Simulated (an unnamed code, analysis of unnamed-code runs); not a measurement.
# MgO (Fm-3m):V_O (F centre), energy along the line between two charge states (+1/0)

How strongly does a change of charge at V_O (F centre) couple to the lattice of MgO (Fm-3m)? We take a cell of 64 host atoms with 1 O taken out, with the states relaxed beforehand.

Method: plane-wave PAW DFT, LDA; two charge states of a defect supercell on the line between their minima, with what follows for optical transitions and capture, in the unnamed code.

**1. Set-up**

The cell holds 63 atoms: 32 Mg and 31 O. Cell: a = 8.318 Å, b = 8.318 Å, c = 8.318 Å, α = 90.0°, β = 90.0°, γ = 90.0°. It derives from MgO (space group Fm-3m). Nearest the centre at fractional (0.250, 0.500, 0.500): Mg56 at 2.09 Å, Mg12 at 2.10 Å, Mg27 at 2.10 Å, Mg19 at 2.10 Å, Mg28 at 2.10 Å, Mg25 at 2.11 Å, O45 at 2.94 Å, O60 at 2.94 Å.

Known beforehand: the electronic dielectric constant, 3.25, and the static one, 10.37, from a response run on this crystal (DFPT, PBEsol) at that run's own cell.

The cell's shortest repeat is 8.3 Å.

Found beforehand by place-levels on the two relaxed states: the level (+1/0) lies 2.39 eV above the valence top of a gap of 5.02 eV (LDA).

**2. Charge 0 at its own minimum**

This point is the zero of the line: the relaxed structure of the state that holds the electron.

cc1.q0.l0/input.yaml reads:

```yaml
crystal:
  lattice:
    - [8.31834413, 0.0, 0.0]
    - [0.0, 8.31834413, 0.0]
    - [0.0, 0.0, 8.31834413]
  atoms:
    - { symbol: Mg, position: [-0.0006787342, 0.00043449307, -0.00036550469] }
    - { symbol: Mg, position: [-0.00062957845, 0.25045069523, 0.24965134721] }
    - { symbol: Mg, position: [0.24935447782, 0.0004355021, 0.24911578987] }
    - { symbol: Mg, position: [0.24935466502, 0.24991741073, -0.00036539703] }
    - { symbol: O, position: [-0.00054739153, 0.00043495516, 0.24973335949] }
    - { symbol: O, position: [-0.0005438789, 0.25053536715, -0.00036707322] }
    - { symbol: O, position: [0.24935554867, 0.00043485836, -0.00036807311] }
    - { symbol: O, position: [0.2493546583, 0.2501281076, 0.24932943649] }
    - { symbol: Mg, position: [-0.00116367465, 0.00043371113, 0.4996325405] }
    - { symbol: Mg, position: [-0.00062962255, 0.25045192609, 0.74961605595] }
    - { symbol: Mg, position: [0.24935392144, 0.00043620396, 0.75014975622] }
    - { symbol: Mg, position: [0.24935118783, 0.24797912444, 0.49963435746] }
    - { symbol: O, position: [-0.00054480743, 0.00043740306, 0.7495321453] }
    - { symbol: O, position: [-0.0009479095, 0.25013245614, 0.49963177747] }
    - { symbol: O, position: [0.24935295372, 0.00043376014, 0.49962986075] }
    - { symbol: O, position: [0.24935675702, 0.25013013635, 0.74993827525] }
    - { symbol: Mg, position: [-0.00116328372, 0.5004350308, -0.00036526342] }
    - { symbol: Mg, position: [-0.00062856573, 0.75041840463, 0.24965133073] }
    - { symbol: Mg, position: [0.24935338718, 0.50043246866, 0.24718333331] }
    - { symbol: Mg, position: [0.24935406636, 0.75095165072, -0.00036484394] }
    - { symbol: O, position: [-0.00095666651, 0.50043483909, 0.24932481174] }
    - { symbol: O, position: [-0.00054620154, 0.75033496323, -0.00036878593] }
    - { symbol: O, position: [0.24935425292, 0.50043653597, -0.0003645673] }
    - { symbol: O, position: [0.24935233203, 0.75074039441, 0.24932564466] }
    - { symbol: Mg, position: [-0.00309970528, 0.50044081584, 0.49962842593] }
    - { symbol: Mg, position: [-0.00062870914, 0.75041937729, 0.74961523841] }
    - { symbol: Mg, position: [0.24935276199, 0.50043201579, 0.75209243537] }
    - { symbol: Mg, position: [0.24935503765, 0.75288875689, 0.49962898169] }
    - { symbol: O, position: [-0.0009471858, 0.50043572775, 0.74993456149] }
    - { symbol: O, position: [-0.00095584887, 0.75074163618, 0.49963318966] }
    - { symbol: O, position: [0.24935398662, 0.75074071014, 0.74993740061] }
    - { symbol: Mg, position: [0.49938672565, 0.00043364742, -0.00036722644] }
    - { symbol: Mg, position: [0.49933585555, 0.25045119535, 0.24964964292] }
    - { symbol: Mg, position: [0.74935222647, 0.00043503649, 0.24960151654] }
    - { symbol: Mg, position: [0.74935500988, 0.2504027119, -0.00036550618] }
    - { symbol: O, position: [0.49925379177, 0.00043218855, 0.24973347913] }
    - { symbol: O, position: [0.49925411337, 0.25053409727, -0.00036659391] }
    - { symbol: O, position: [0.7493533102, 0.0004334925, -0.00036655934] }
    - { symbol: O, position: [0.74935285088, 0.25053454239, 0.24973369536] }
    - { symbol: Mg, position: [0.49987059704, 0.00043255179, 0.49963349557] }
    - { symbol: Mg, position: [0.49933788941, 0.25045173087, 0.74961711687] }
    - { symbol: Mg, position: [0.7493539599, 0.00043599475, 0.74966538026] }
    - { symbol: Mg, position: [0.74935305201, 0.24991912705, 0.49963269227] }
    - { symbol: O, position: [0.49925375502, 0.00043474467, 0.74953177473] }
    - { symbol: O, position: [0.49965379087, 0.25013166121, 0.49963108289] }
    - { symbol: O, position: [0.74935318329, 0.00043881141, 0.49963241596] }
    - { symbol: O, position: [0.74935247771, 0.2505365661, 0.74953144429] }
    - { symbol: Mg, position: [0.49987102633, 0.50043351923, -0.00036619789] }
    - { symbol: Mg, position: [0.49933517429, 0.75041639452, 0.24964995805] }
    - { symbol: Mg, position: [0.74935205609, 0.50043473776, 0.24911584382] }
    - { symbol: Mg, position: [0.74935410963, 0.75046688362, -0.00036454557] }
    - { symbol: O, position: [0.49966252501, 0.50043448681, 0.24932505308] }
    - { symbol: O, position: [0.49925475947, 0.75033363602, -0.00036804675] }
    - { symbol: O, position: [0.7493533249, 0.50043511474, -0.00036941455] }
    - { symbol: O, position: [0.74935451258, 0.75033553644, 0.24973324334] }
    - { symbol: Mg, position: [0.50180796122, 0.50044079152, 0.49962790246] }
    - { symbol: Mg, position: [0.49933734088, 0.7504173757, 0.74961493993] }
    - { symbol: Mg, position: [0.74935394109, 0.50043604355, 0.75014889616] }
    - { symbol: Mg, position: [0.74935377122, 0.75095404268, 0.4996321027] }
    - { symbol: O, position: [0.49965313466, 0.50043516531, 0.74993446555] }
    - { symbol: O, position: [0.49966543775, 0.75074298671, 0.49963229639] }
    - { symbol: O, position: [0.74935332018, 0.50043356968, 0.49963347076] }
    - { symbol: O, position: [0.74935464291, 0.75033496188, 0.74953295194] }
  host:
    repeats: [2, 2, 2]
    atoms:
      - { symbol: Mg, position: [0.0, 0.0, 0.0] }
      - { symbol: Mg, position: [0.0, 0.5, 0.5] }
      # ... 6 more atoms of the perfect host
basis:
  ecutwfc: 420
  xc_grid: 2
hamiltonian:
  xc: lda
kpoints:
  mp_grid: { grid: [1, 1, 1] }
scf:
  occupations: { method: fermi_dirac, width: 0.01 }
  max_iter: 80
output:
  forces: true
  charged_corrections:
    epsilon: 3.25
    static_epsilon: 10.37
    defect_position: [0.25, 0.5, 0.5]
  eigenvalues: true
checkpoint:
  read: "../q0.relax_smeared.run"
  write: "../cc1.q0.l0.run"
  compress: false
  write_wavefunctions: false
  write_every: 100000
```

Launch:

```
dft run input.yaml --threads 4 --pin off --max-ram 7536MiB --backend cpu --events-out ev --progress --plain --runs-dir out
```

Numbers of over 12 decimals in the logs are rounded to 6 here.

Output:

```text
[... repeated set-up lines and file paths are left out, and long positions are rounded to six places ...]
Warning: the atoms were moved onto the symmetric positions of the space group found under crystal.symmetry.tolerance 1.0e-5 (fractional; [...]
Warning: checkpoint.read: the run can stay near the saved state's solution: 53 site(s) moved relative to the saved geometry (max |Δs| = 6.428e-6 fractional); [...]
Engine: dft, x86_64-unknown-linux-gnu
Pseudopotentials: kind: paw
Pseudopotential: Mg, paw, valence charge 10, recommended cutoff 420 eV (normal), Mg.paw
Pseudopotential: O, paw, valence charge 6, recommended cutoff 420 eV (normal), O.paw
Functional definition: SPW92
  exchange = slater_x
  correlation = pw_c
Crystal: 63 atoms, lattice volume = 575.587 Å³
Basis set: ecut = 420 eV, 11123 PW (Γ), exchange–correlation on 120×120×120 points (8 copies of the dense FFT grid, shifted against one another)
Bands: 316, of which v1, the nominal top of the filled ones, is band 253 counted from 1 (252 counted from 0)
Symmetry: 48 space group operations
Space group: Pm-3m (ITA 221), of the structure as read, at distance tolerance 8.3e-5 Å
k-points: 1
Non-local potential: Mg, projectors of the file, l = 0: 3, l = 1: 2, l = 2: 1
Non-local potential: O, projectors of the file, l = 0: 2, l = 1: 2, l = 2: 1
PAW form: soft (Blöchl's): semilocal exchange-correlation on the pseudo side does not see the compensation charge
PAW frozen core: Mg, regenerated for the run's functional, and the local potential with it (the file was generated under x = pbe(κ = 0.804, μ = 0.219515), c = pbe(β = 0.066725))
PAW frozen core: O, regenerated for the run's functional, and the local potential with it (the file was generated under x = pbe(κ = 0.804, μ = 0.219515), c = pbe(β = 0.066725))
PAW one-centre angular grid: Mg, 110 points (default); XC on 64 Gauss nodes
PAW one-centre angular grid: O, 110 points (default); XC on 64 Gauss nodes
Initial density: read from a saved state, or passed on in memory by an earlier SCF of this step, an earlier step, the calling program or the single point that the run made first, carried with its atoms to this geometry
Initial wavefunctions: pseudopotential atomic-orbital guess
Functional: x = slater, c = lda
iter 1 solved again at ethr=1.31e-8 eV; its pass at ethr=3.10e-3 eV (dr2=6.62e-5 eV) is discarded
SCF iter   1: F=—  HF=-78162.065554 eV  |F-HF|=—  |Δ(HF+E_count)|=         —  Δρ=1.70e-6  dr2=1.29e-8  ethr=1.31e-8  ⟨swp⟩=5.0  Hψ=2345  notcnv=0
preconditioner: auto → Resta (q_TF=auto, 2.670 Å⁻¹)  ε∞=3.4  [insulator: Δε(μ)=3.055 eV  Ē_g=15.811 eV  σ=0.010 eV  W_gap=1.00  n_scr=178 (ndim 8)  ℏωp=24.5 eV  f_vac=0.000  D(μ)=0.00/eV (n_scr^D=0)  ε∞_Penn≈3.4]
SCF iter   2: F=-78162.065562 eV  HF=-78162.065562 eV  |F-HF|=1.67e-9  |Δ(HF+E_count)|=   8.14e-6  Δρ=8.85e-7  dr2=4.02e-9  ethr=2.55e-12  ⟨swp⟩=10.0  Hψ=1273  notcnv=0
SCF 1 converged in 2 iterations: F = -78162.065562 eV  dr2 = 4.02e-9
  greatest PAW one-centre occupation: 1.000 electrons in one spin orbital (limit 2), on the Mg atom at site 2 (counted from 0), in its partial waves of l = 1
SCF converged after 2 iterations
Free energy (F): -78162.065562 eV
Harris-Foulkes:  -78162.065562 eV  (|F-HF|=1.67e-9)
Internal energy: -78162.065562 eV  (E = F + TS)
E sigma→0 (E₀):  -78162.065562 eV
Fermi energy:    12.093794 eV
--- Per-component energies (eV) ---
  E_band       = -9275.274625
  E_kinetic    = 8009.155745
  E_local      = -50841.223740  (includes V_loc(G=0)·N_el)
  E_nonlocal   = 4610.590773
  E_hartree    = 17583.207486
  E_xc         = -3254.888811
  E_vxc        = -4201.556130  (∫ρ·V_xc dr)
  E_paw        = -13228.404045  (= ΣΔE_a)
  E_vpaw       = -2018.739291  (= ΣTr[D̂ρ^β])
  E_aug_tail   = 0.081925  (compensation charges beyond the density's cutoff)
  E_ewald      = -41048.404801
  E_core_change = 7.819905  (= ΣΔE_core)
  E_smearing   = -0.000000  (= −TS)
  E_closure    = 0.000000  (closes the sum)
  Σ components = -78162.065562   (vs F -78162.065562, Δ=0.00e0)
--- Forces (eV/Å), atoms counted from 1 ---
  atom   1  Mg     0.00019159    -0.00000000     0.00000000
  atom   2  Mg    -0.00002845    -0.00002845    -0.00002845
  [... 9 atoms left out ...]
  atom  12  Mg     0.00000000     0.00146234    -0.00000000
  [... 3 atoms left out ...]
  atom  16  O      0.00000000    -0.00093051     0.00093051
  [... 2 atoms left out ...]
  atom  19  Mg     0.00000000     0.00000000     0.00146234
  [... 5 atoms left out ...]
  atom  25  Mg     0.00146234    -0.00000000     0.00000000
  [... 1 atom left out ...]
  atom  27  Mg     0.00000000     0.00000000    -0.00146234
  atom  28  Mg     0.00000000    -0.00146234     0.00000000
  [... 16 atoms left out ...]
  atom  45  O      0.00093051    -0.00093051     0.00000000
  [... 6 atoms left out ...]
  atom  52  O      0.00093051     0.00000000    -0.00093051
  [... 3 atoms left out ...]
  atom  56  Mg    -0.00146234     0.00000000     0.00000000
  [... 3 atoms left out ...]
  atom  60  O      0.00093051     0.00000000     0.00093051
  [... 3 atoms left out ...]
  max |Σ_I F_I| component: 4.34e-19 eV/Å
--- Band table (eV) ---
  k-point 0: bands = ["-63.2913", "-63.2878", "-63.2878", "-63.2878", [... 308 left out ...] "20.3459", "20.3459", "20.4627", "20.5198"]
```

Run time: 2.3 s. Hardware: 4 threads of Intel Xeon Platinum 8488C (Sapphire Rapids), shared host; peak memory 0.81 GiB.

**3. Points between and beyond the minima**

The two minima differ in many coordinates; the straight line between them reduces these to one, along which both energy curves can be drawn. Points beyond both ends test how harmonic the wells are.

Structures on the straight line R(λ) = R₀ + λ (R₁ − R₀), with the centre of mass held: λ = 0 is the minimum of charge 0, λ = 1 that of charge +1. Each run starts from a saved state.

One of them, charge +1, moment 1, at λ = -0.6:

The input cc1.qp1_M1.lm0.6/input.yaml repeats cc1.q0.l0/input.yaml but for the atoms, which stand at λ = -0.6, and these sections:

```yaml
total_charge: 1
magnetization:
  spin_polarized: true
  initial_magnetization: 1
  spin_locking: { lock_magnetization: hard }
output:
  forces: true
  charged_corrections:
    epsilon: 3.25
    static_epsilon: 10.37
    defect_position: [0.25, 0.5, 0.5]
checkpoint:
  read: "../qp1_M1.relax_smeared.run"
  write: "../cc1.qp1_M1.lm0.6.run"
  compress: false
  write_wavefunctions: false
  write_every: 100000
```

Output:

```text
[...]
Warning: at least one further symmetry operation maps every atom of the structure, as the run holds it, onto an atom to within 2.29e-5 (fractional), and is not used: no operation is sought that the atoms, as the run holds them, miss by more than 2.00e-5, [...]
[...]
E_corr1          = +0.755625  (monopole, q²α_M/2εL)
  F Makov-Payne    = n/a  (the rows are of the electrons' constant alone; dft place-levels tells what screens the charge)
  no potential alignment in this run, which stands beside a crystal: run the host's input off dft write-host-input, and read the two finished runs by dft place-levels (neither reads a slab, a wire or a sheet, whose cell leaves a vacuum)
--- Band table (eV) ---
[...]
[key lines of the parts left out:]
SCF converged after 9 iterations
Magnetization: 1.0000 μB (253.0000 up, 252.0000 down)
Free energy (F): -78171.527539 eV
Fermi energy:    8.906550 (↑ 11.015202, ↓ 8.786155) eV
```

Run time: 7 s. Hardware: 4 threads; peak memory 1.3 GiB; 25 s of CPU time.

One of them, charge 0, at λ = -0.6:

The input cc1.q0.lm0.6/input.yaml has the atoms of cc1.qp1_M1.lm0.6/input.yaml; these sections differ:

```yaml
checkpoint:
  read: "../q0.relax_smeared.run"
  write: "../cc1.q0.lm0.6.run"
  compress: false
  write_wavefunctions: false
  write_every: 100000
```

Left out against it: total_charge and magnetization.

Output:

```text
[...]
Crystal: 63 atoms, lattice volume = 575.587 Å³
Basis set: ecut = 420 eV, 11123 PW (Γ), exchange–correlation on 120×120×120 points (8 copies of the dense FFT grid, shifted against one another)
Bands: 316, of which v1, the nominal top of the filled ones, is band 253 counted from 1 (252 counted from 0)
Symmetry: 4 space group operations
[...]
k-points: 1
[...]
atom  28  Mg     0.00000000     0.78680746     0.00031336
  [... 16 atoms left out ...]
  atom  45  O     -0.33503859     0.33523639     0.00006540
  [... 6 atoms left out ...]
  atom  52  O     -0.33617679     0.00014377     0.33578548
  [... 3 atoms left out ...]
  atom  56  Mg     0.78659316    -0.00072864     0.00072864
  [... 3 atoms left out ...]
  atom  60  O     -0.33503859    -0.00006540    -0.33523639
  [... 3 atoms left out ...]
  max |Σ_I F_I| component: 2.45e-7 eV/Å
--- Band table (eV) ---
[...]
[key lines of the parts left out:]
SCF converged after 7 iterations
Free energy (F): -78161.900064 eV
Fermi energy:    11.812176 eV
```

Elapsed: 3.1 s, on 4 threads; peak memory 0.84 GiB; 10 s of CPU time.

All points, each state counted from its own lowest energy (eV):

```tsv
λ	Q (amu½ Å)	charge +1, moment 1	charge 0
-0.6	-0.618	1.2597	0.1655
-0.3	-0.309	0.8330	0.0408
0	0.000	0.4936	0.0000
0.33	0.340	0.2219	0.0489
0.67	0.690	0.0539	0.1978
1	1.030	0.0000	0.4330
1.3	1.338	0.0446	0.7201
1.6	1.647	0.1785	1.0733
```

The 16 points took 72 s together, 3.8 s each at the median.

On a common scale the upper curve is charge +1 with an electron at the conduction bottom, so its minimum is set 2.64 eV (gap less level) over that of charge 0.

**4. Configuration-coordinate diagram**

Each curve is fitted by a parabola E = ½ Ω² Q² through its own minimum; ħΩ is the phonon energy of the one effective mode and S = relaxation energy / ħΩ its Huang–Rhys factor.

ΔQ = 1.030 amu½ Å, ΔR = 0.220 Å, so the mode's mass is 21.9 amu.

```tsv
state	ħΩ (meV)	relaxation energy (eV)	S	largest miss of the parabola (meV)
charge +1, moment 1	62.3	0.494	7.92	1.2
charge 0	57.8	0.433	7.49	13.1
```

Move from the lower to the upper state's minimum by atom:

```tsv
atom	x (Å)	y (Å)	z (Å)	size
Mg19	0.0000	0.0000	-0.0740	0.0740
Mg56	0.0740	0.0000	0.0000	0.0740
Mg25	-0.0740	0.0000	0.0000	0.0740
Mg28	0.0000	0.0740	0.0000	0.0740
Mg12	0.0000	-0.0740	0.0000	0.0740
Mg27	0.0000	0.0000	0.0740	0.0740
O61	-0.0240	-0.0240	0.0000	0.0339
O21	0.0240	0.0000	0.0240	0.0339
O30	0.0240	-0.0240	0.0000	0.0339
O52	-0.0240	0.0000	0.0240	0.0339
O16	0.0000	0.0240	-0.0240	0.0339
O24	0.0000	-0.0240	0.0240	0.0339
```

**5. Vertical changes of charge, corrected**

In an optical transition the ions can't follow, so only the electrons screen the change of charge; place-levels corrects the end points with that in mind.

cc1.vertical.yaml reads:

```yaml
host:
  run: host.point.run
states: [qp1_M1.point.run, q0.point.run]
geometry_from:
  qp1_M1.point.run: qp1_M1.relax_smeared.run
  q0.point.run: q0.relax_smeared.run
  cc1.qp1_M1.l1.run: qp1_M1.relax_smeared.run
  cc1.q0.l0.run: q0.relax_smeared.run
chemical_potentials:
  O:
    energy: -552.351713
    dataset: "<sha256 of the dataset>"
epsilon: 3.25
static_epsilon: 10.37
vertical:
  - { from: cc1.qp1_M1.l1.run, to: cc1.q0.l1.run, alignment: { sites: { defect_position: [0.25, 0.5, 0.5] } } }
  - { from: cc1.q0.l0.run, to: cc1.qp1_M1.l0.run, alignment: { sites: { defect_position: [0.25, 0.5, 0.5] } } }
```

Launch:

```
dft place-levels cc1.vertical.yaml -- --threads 4 --pin off --max-ram 7536MiB
```

Output:

```text
[...]
(+1/0) 2.385 eV above the valence edge, 2.638 eV under the conduction edge
formation energy of charge +1: +4.638 eV with the Fermi level at the valence edge
formation energy of charge 0: +7.023 eV with the Fermi level at the valence edge
vertical +1 to 0: -1.749 eV against the conduction edge, +3.274 eV against the valence edge
  from vertical[0].from (cc1.qp1_M1.l1.run) to vertical[0].to (cc1.q0.l1.run): correction +0.379 eV (with +0.000 eV of the moments' energy among images, +0.000 omitted), at epsilon 3.25, the first's at 10.37; [...]
  one-particle level at charge +1: +2.422 eV over the valence edge, correction -0.285 eV
  of that level: its mesh has one k-point along a cell vector, or a list of points, so that it can be tenths of an eV off: output.eigenstates.nscf_kmesh removes part of the error, and two divisions an axis in kpoints.mp_grid remove most of it
  one-particle level at charge 0: +4.154 eV over the valence edge, correction +1.042 eV
[...]
vertical 0 to +1: +3.621 eV against the conduction edge, -1.402 eV against the valence edge
[...]
charge 0: +0.000 eV for its dipole among its images, +0.000 omitted
  of states[0] (qp1_M1.point.run): how wide its charge is, is not read beside other atoms or cores, and a band state would take no correction. [...]
  of states[1] (q0.point.run): its only k-point is the zone centre, where a defect's energies can be off by tenths of an eV or more: see "From the zone centre to a mesh" in the quickstart
  of vertical[0].from (cc1.qp1_M1.l1.run): its only k-point is the zone centre, where a defect's energies can be off by tenths of an eV or more: see "From the zone centre to a mesh" in the quickstart; stability_check_not_made
  of vertical[0].to (cc1.q0.l1.run): its only k-point is the zone centre, where a defect's energies can be off by tenths of an eV or more: see "From the zone centre to a mesh" in the quickstart; [...]
  of vertical[1].from (cc1.q0.l0.run): its only k-point is the zone centre, where a defect's energies can be off by tenths of an eV or more: see "From the zone centre to a mesh" in the quickstart
  of vertical[1].to (cc1.qp1_M1.l0.run): its only k-point is the zone centre, where a defect's energies can be off by tenths of an eV or more: see "From the zone centre to a mesh" in the quickstart
```

It took 0.28 s on 4 threads.

Vertical changes of charge, corrected (eV). The first two columns give the cost with the electron taken from or given to that edge; the vertical level is the first column, with its sign turned where an electron leaves. One-particle levels count from the valence top, with their correction in brackets; a star marks one that the program finds not clear of the host's bands.

```tsv
charges	cost, electron at the valence top	cost, electron at the conduction bottom	correction	one-particle level, first charge	second charge
+1 to 0	3.27	-1.75	0.38	2.42 (-0.29)	4.15 (+1.04)
0 to +1	-1.40	3.62	0.57	2.43 (+0.12)	0.43 (-1.26)
```

(Continued in part 2 of 2.)

[Logs are printed without paths, hosts, clocks, repeated set-up lines and the standing remarks that a program may print on its own settings, such as how far it seeks lower states.]

[Hosts, paths, dates, database ids (printed as entryN), source tags and the programs' standing remarks are cut or masked in the printed files.]

[For some hosts the program warned that the k-mesh of the response run may be too coarse for force constants and the static dielectric constant; such warnings are not shown here.]
